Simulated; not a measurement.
# TiSe2: what the settings do to the optical spectrum

Aim: to see which settings the spectrum of TiSe2 depends on, and what each costs. The cell comes from an older database entry, whose edges can differ from later determinations, mostly by under a per cent.

Method: DFT, PBE, plane-wave PAW, default files, scalar-relativistic, independent-particle optical response without local fields.

Report form: the programs' logs are mostly left out.

### 1. The starting structure

The structure is trigonal, space group P-3m1 (No. 164). The conventional cell has a = 3.536 Å, b = 3.536 Å, c = 6.004 Å, α = 90.00°, β = 90.00°, γ = 120.00°. Nearest to Se lie 3 Ti at 2.55 Å. Nearest to Ti lie 6 Se at 2.55 Å. Farther neighbours and most contacts between anions are not listed.

### 2. Spectrum

The spectrum is a sum over vertical transitions between filled and empty bands at the fixed density, so many empty bands are needed.

Contents of input.yaml:

```yaml
crystal:
  lattice:
    - [3.536, 0.0, 0.0]
    - [-1.768, 3.0622658278, 0.0]
    - [0.0, 0.0, 6.004]
  atoms:
    - { symbol: Se, position: [0.6666666667, 0.3333333333, 0.7448] }
    - { symbol: Se, position: [0.3333333333, 0.6666666667, 0.2552] }
    - { symbol: Ti, position: [0.0, 0.0, 0.0] }
kpoints:
  mp_grid: { grid: [10, 10, 5] }
scf:
  occupations: { method: fermi_dirac, width: 0.05 }
hamiltonian:
  xc: pbe
  pseudopotentials: { kind: paw }
output:
  optics:
    e_range: [0, 20]
    de: 0.05
    sigma: 0.1
    drude_damping: 0.05
    nscf_kmesh: { grid: [15, 15, 7] }
    bands: { spectra_wanted_up_to: 20 }
```

The run is started by

```bash
$ dft run input.yaml --threads 4 --pin off --max-ram 8192MiB --backend cpu --events-out ev --progress --plain --runs-dir out
```

It took 6.6 min on 4 threads of Arm Neoverse V2, shared host; peak memory 2 GiB; 26 min of CPU time.

This step gave:

```
main peak of the optical conductivity above 1 eV, first axis : 9.240 eV
Drude plasma energy, first axis                              : 2.676 eV
bands summed                                                 : 60
spectra valid up to                                          : 30.21 eV
program's estimate of the k-sum error in Im epsilon          : 0.03 %
electrons in the f-sum                                       : 20.72
```

The Im ε by photon energy; read off at these points:

| photon energy (eV) | E ∥ x or y | E ∥ z |
| --- | --- | --- |
| 0.50 | 8.71 | 6.21 |
| 1.00 | 28.1 | 8.81 |
| 1.20 | 35.3 | 9.22 |
| 1.30 | 35.1 | 9.31 |
| 1.50 | 33.4 | 8.50 |
| 2.00 | 7.41 | 5.89 |
| 2.50 | 9.02 | 6.12 |
| 3.00 | 8.60 | 7.15 |
| 3.30 | 12.3 | 12.7 |
| 3.50 | 11.5 | 13.9 |
| 3.70 | 11.1 | 14.6 |
| 4.00 | 10.9 | 12.1 |
| 4.50 | 9.69 | 10.9 |
| 5.00 | 6.78 | 7.49 |
| 5.50 | 5.46 | 6.88 |
| 6.00 | 3.62 | 4.68 |
| 6.50 | 1.82 | 3.57 |
| 7.00 | 1.87 | 3.86 |
| 7.50 | 2.38 | 4.18 |
| 8.00 | 3.70 | 5.61 |
| 8.50 | 5.52 | 7.21 |
| 9.00 | 5.50 | 5.39 |
| 9.25 | 5.69 | 4.84 |
| 9.50 | 4.54 | 3.84 |
| 10.00 | 4.22 | 3.57 |
| 10.50 | 3.82 | 4.24 |
| 11.00 | 3.62 | 3.90 |
| 11.50 | 2.95 | 2.96 |
| 12.00 | 2.37 | 2.43 |
| 12.50 | 2.03 | 2.26 |
| 13.00 | 1.98 | 2.35 |
| 13.50 | 1.70 | 1.48 |
| 14.00 | 1.81 | 1.34 |
| 14.50 | 1.22 | 0.958 |
| 15.00 | 1.02 | 0.859 |
| 15.50 | 0.816 | 0.664 |
| 16.00 | 0.672 | 0.628 |
| 16.50 | 0.533 | 0.525 |
| 17.00 | 0.445 | 0.448 |
| 17.50 | 0.413 | 0.499 |
| 18.00 | 0.362 | 0.453 |
| 18.50 | 0.319 | 0.352 |
| 19.00 | 0.270 | 0.302 |
| 19.50 | 0.256 | 0.276 |
| 20.00 | 0.215 | 0.203 |

The most distinct maxima of the Im ε (E ∥ x or y) lie at 1.20, 3.30 and 9.25 eV, the highest at 1.2 eV.

### 3. Functional LDA

Another local or semilocal functional on the same cell shows how much of the result is the choice of functional.

This step: DFT, LDA, plane-wave PAW, default files, scalar-relativistic, independent-particle optical response without local fields.

Changes to input.yaml since step 2:

```diff
@@ -14,3 +14,3 @@
 hamiltonian:
-  xc: pbe
+  xc: lda
   pseudopotentials: { kind: paw }
```

The job ended after 6.5 min (4 threads; peak memory 2.1 GiB; 26 min of CPU time).

Read-outs, printed or worked out from the files:

| Item | Value |
| --- | --- |
| main peak of the optical conductivity above 1 eV, first axis | 9.151 eV |
| Drude plasma energy, first axis | 2.821 eV |
| spectra valid up to | 30.13 eV |
| electrons in the f-sum | 20.68 |

The runs together, line E ∥ x or y. Table of Im ε, E ∥ x or y by photon energy; read off at these points:

| photon energy (eV) | base run | functional LDA |
| --- | --- | --- |
| 0.50 | 8.71 | 10.2 |
| 1.00 | 28.1 | 32.8 |
| 1.20 | 35.3 | 36.8 |
| 1.35 | 35.0 | 37.0 |
| 1.50 | 33.4 | 30.8 |
| 2.00 | 7.41 | 7.11 |
| 2.50 | 9.02 | 10.2 |
| 3.00 | 8.60 | 8.54 |
| 3.30 | 12.3 | 11.8 |
| 3.50 | 11.5 | 11.6 |
| 4.00 | 10.9 | 11.1 |
| 4.50 | 9.69 | 9.50 |
| 5.00 | 6.78 | 6.79 |
| 5.50 | 5.46 | 5.60 |
| 6.00 | 3.62 | 3.62 |
| 6.50 | 1.82 | 1.88 |
| 7.00 | 1.87 | 2.16 |
| 7.50 | 2.38 | 2.74 |
| 8.00 | 3.70 | 4.24 |
| 8.50 | 5.52 | 5.55 |
| 9.00 | 5.50 | 5.46 |
| 9.25 | 5.69 | 5.33 |
| 9.50 | 4.54 | 4.18 |
| 10.00 | 4.22 | 3.90 |
| 10.50 | 3.82 | 3.79 |
| 11.00 | 3.62 | 3.51 |
| 11.50 | 2.95 | 2.89 |
| 12.00 | 2.37 | 2.27 |
| 12.50 | 2.03 | 2.01 |
| 13.00 | 1.98 | 1.93 |
| 13.50 | 1.70 | 1.66 |
| 14.00 | 1.81 | 1.77 |
| 14.50 | 1.22 | 1.20 |
| 15.00 | 1.02 | 0.992 |
| 15.50 | 0.816 | 0.774 |
| 16.00 | 0.672 | 0.665 |
| 16.50 | 0.533 | 0.525 |
| 17.00 | 0.445 | 0.431 |
| 17.50 | 0.413 | 0.396 |
| 18.00 | 0.362 | 0.351 |
| 18.50 | 0.319 | 0.314 |
| 19.00 | 0.270 | 0.268 |
| 19.50 | 0.256 | 0.254 |
| 20.00 | 0.215 | 0.215 |

The conductivity's main peak above 1 eV goes from 9.24 to 9.15 eV and the Drude plasma energy along the first axis goes from 2.68 to 2.82 eV, at about the same cost.

### 4. Functional PBEsol

The geometry of step 2 again, with the functional changed.

This step: DFT, PBEsol, plane-wave PAW, default files, scalar-relativistic, independent-particle optical response without local fields.

Changes to input.yaml since step 3:

```diff
@@ -14,3 +14,3 @@
 hamiltonian:
-  xc: lda
+  xc: pbesol
   pseudopotentials: { kind: paw }
```

Total energies of two functionals don't compare.

Elapsed: 6.5 min, on 4 threads; peak memory 2.1 GiB.

Read-outs, printed or worked out from the files:

- main peak of the optical conductivity above 1 eV, first axis: 9.141 eV
- Drude plasma energy, first axis: 2.783 eV
- electrons in the f-sum: 20.71

The runs together, line E ∥ x or y. The Im ε, E ∥ x or y by photon energy; read off at these points:

| photon energy (eV) | base run | functional PBEsol |
| --- | --- | --- |
| 0.50 | 8.71 | 9.02 |
| 1.00 | 28.1 | 30.2 |
| 1.20 | 35.3 | 35.9 |
| 1.40 | 35.1 | 36.1 |
| 1.50 | 33.4 | 32.9 |
| 2.00 | 7.41 | 7.36 |
| 2.50 | 9.02 | 9.40 |
| 3.00 | 8.60 | 8.52 |
| 3.30 | 12.3 | 12.0 |
| 3.50 | 11.5 | 11.4 |
| 4.00 | 10.9 | 10.7 |
| 4.50 | 9.69 | 9.76 |
| 5.00 | 6.78 | 6.96 |
| 5.50 | 5.46 | 5.50 |
| 6.00 | 3.62 | 3.83 |
| 6.50 | 1.82 | 1.96 |
| 7.00 | 1.87 | 2.15 |
| 7.50 | 2.38 | 2.76 |
| 8.00 | 3.70 | 4.26 |
| 8.50 | 5.52 | 5.74 |
| 9.00 | 5.50 | 5.56 |
| 9.25 | 5.69 | 5.36 |
| 9.50 | 4.54 | 4.21 |
| 10.00 | 4.22 | 4.07 |
| 10.50 | 3.82 | 3.74 |
| 11.00 | 3.62 | 3.53 |
| 11.50 | 2.95 | 2.98 |
| 12.00 | 2.37 | 2.29 |
| 12.50 | 2.03 | 1.99 |
| 13.00 | 1.98 | 1.93 |
| 13.50 | 1.70 | 1.66 |
| 14.00 | 1.81 | 1.77 |
| 14.50 | 1.22 | 1.19 |
| 15.00 | 1.02 | 1.00 |
| 15.50 | 0.816 | 0.776 |
| 16.00 | 0.672 | 0.658 |
| 16.50 | 0.533 | 0.521 |
| 17.00 | 0.445 | 0.430 |
| 17.50 | 0.413 | 0.396 |
| 18.00 | 0.362 | 0.352 |
| 18.50 | 0.319 | 0.310 |
| 19.00 | 0.270 | 0.266 |
| 19.50 | 0.256 | 0.252 |
| 20.00 | 0.215 | 0.213 |

The conductivity's main peak above 1 eV goes from 9.24 to 9.14 eV and the Drude plasma energy along the first axis goes from 2.68 to 2.78 eV, at about the same cost.

### 5. Norm-conserving files

Against step 2, at the same geometry, the potentials and the cutoff change.

Another family of potentials for the same physics.

This step: DFT, PBE, plane waves, norm-conserving files, scalar-relativistic, independent-particle optical response without local fields.

Changes to input.yaml since step 4:

```diff
@@ -14,4 +14,4 @@
 hamiltonian:
-  xc: pbesol
-  pseudopotentials: { kind: paw }
+  xc: pbe
+  pseudopotentials: { kind: nc }
 output:
```

The cutoff isn't typed and follows the default for these files.

The job ended after 6.4 min (4 threads; peak memory 3.4 GiB).

Numbers from this step:

| Property | Result |
| --- | --- |
| main peak of the optical conductivity above 1 eV, first axis | 9.239 eV |
| Drude plasma energy, first axis | 2.674 eV |
| bands summed | 61 |
| spectra valid up to | 30.97 eV |
| program's estimate of the k-sum error in Im epsilon | 0.05 % |
| electrons in the f-sum | 22.94 |

The runs together, line E ∥ x or y. Im ε, E ∥ x or y against photon energy; read off at these points:

| photon energy (eV) | base run | norm-conserving files |
| --- | --- | --- |
| 0.50 | 8.71 | 8.78 |
| 1.00 | 28.1 | 27.9 |
| 1.20 | 35.3 | 35.1 |
| 1.50 | 33.4 | 33.3 |
| 2.00 | 7.41 | 7.43 |
| 2.50 | 9.02 | 9.06 |
| 3.00 | 8.60 | 8.64 |
| 3.30 | 12.3 | 12.2 |
| 3.50 | 11.5 | 11.4 |
| 4.00 | 10.9 | 10.9 |
| 4.50 | 9.69 | 9.65 |
| 5.00 | 6.78 | 6.80 |
| 5.50 | 5.46 | 5.48 |
| 6.00 | 3.62 | 3.63 |
| 6.50 | 1.82 | 1.82 |
| 7.00 | 1.87 | 1.86 |
| 7.50 | 2.38 | 2.38 |
| 8.00 | 3.70 | 3.68 |
| 8.50 | 5.52 | 5.47 |
| 9.00 | 5.50 | 5.42 |
| 9.25 | 5.69 | 5.62 |
| 9.50 | 4.54 | 4.47 |
| 10.00 | 4.22 | 4.14 |
| 10.50 | 3.82 | 3.75 |
| 11.00 | 3.62 | 3.55 |
| 11.50 | 2.95 | 2.89 |
| 12.00 | 2.37 | 2.30 |
| 12.50 | 2.03 | 1.98 |
| 13.00 | 1.98 | 1.93 |
| 13.50 | 1.70 | 1.64 |
| 14.00 | 1.81 | 1.79 |
| 14.50 | 1.22 | 1.19 |
| 15.00 | 1.02 | 0.991 |
| 15.50 | 0.816 | 0.785 |
| 16.00 | 0.672 | 0.646 |
| 16.50 | 0.533 | 0.508 |
| 17.00 | 0.445 | 0.421 |
| 17.50 | 0.413 | 0.389 |
| 18.00 | 0.362 | 0.341 |
| 18.50 | 0.319 | 0.300 |
| 19.00 | 0.270 | 0.253 |
| 19.50 | 0.256 | 0.239 |
| 20.00 | 0.215 | 0.201 |

The conductivity's main peak above 1 eV stays at 9.24 eV and the Drude plasma energy along the first axis hardly moves (2.676 to 2.674 eV), at about the same cost.

### 6. The ladder

Times are for 4 threads of Arm Neoverse V2, shared host. The series side by side:

| no. | run | Drude plasma energy, first axis (eV) | main peak of the optical conductivity above 1 eV, first axis (eV) | time | memory (GiB) |
| --- | --- | --- | --- | --- | --- |
| 1 | spectrum | 2.676 | 9.240 | 6.6 min | 2.0 |
| 2 | functional LDA | 2.821 | 9.151 | 6.5 min | 2.1 |
| 3 | functional PBEsol | 2.783 | 9.141 | 6.5 min | 2.1 |
| 4 | norm-conserving files | 2.674 | 9.239 | 6.4 min | 3.4 |

### 7. What came out

```yaml
main_peak_of_the_optical_conductivity_above_1_ev_first_axis: 9.24 eV
drude_plasma_energy_first_axis: 2.68 eV
```

In words: The Drude plasma energy along the first axis moves most in “functional LDA” (+5 %) and “functional PBEsol” (+4 %). It changes by under 1 % in “norm-conserving files”. Along x the bare Drude plasma energy is 2.7 eV; Re ε first rises through zero at 0.47 eV, far lower, because interband transitions screen the carriers. Im ε is 8.2 there, so the loss peak at that energy is weak. Across the runs of step 6 the Drude plasma energy, first axis runs from 2.67 eV (norm-conserving files) to 2.82 eV (functional LDA). In the base run ε includes the program's bounded estimate of what the bands above those summed add. The carriers' damping of 0.05 eV is typed, not computed; at 0.8 eV the carriers give 3 % of Im ε along the first axis; the rest comes from the sum over bands, which at low energy also holds close bands and the noise of the mesh. The run has no spin polarisation; magnetic order or correlation, untested here, could change the spectrum. The Fermi-Dirac width of 0.05 eV acts as an electron temperature of 580 K in the carriers' term.

[Logs are printed without paths, hosts, clocks, repeated set-up lines and the standing remarks that a program may print on its own settings, such as how far it seeks lower states.]

[Hosts, paths, dates, database ids (printed as entryN), source tags and the programs' standing remarks are cut or masked in the printed files.]
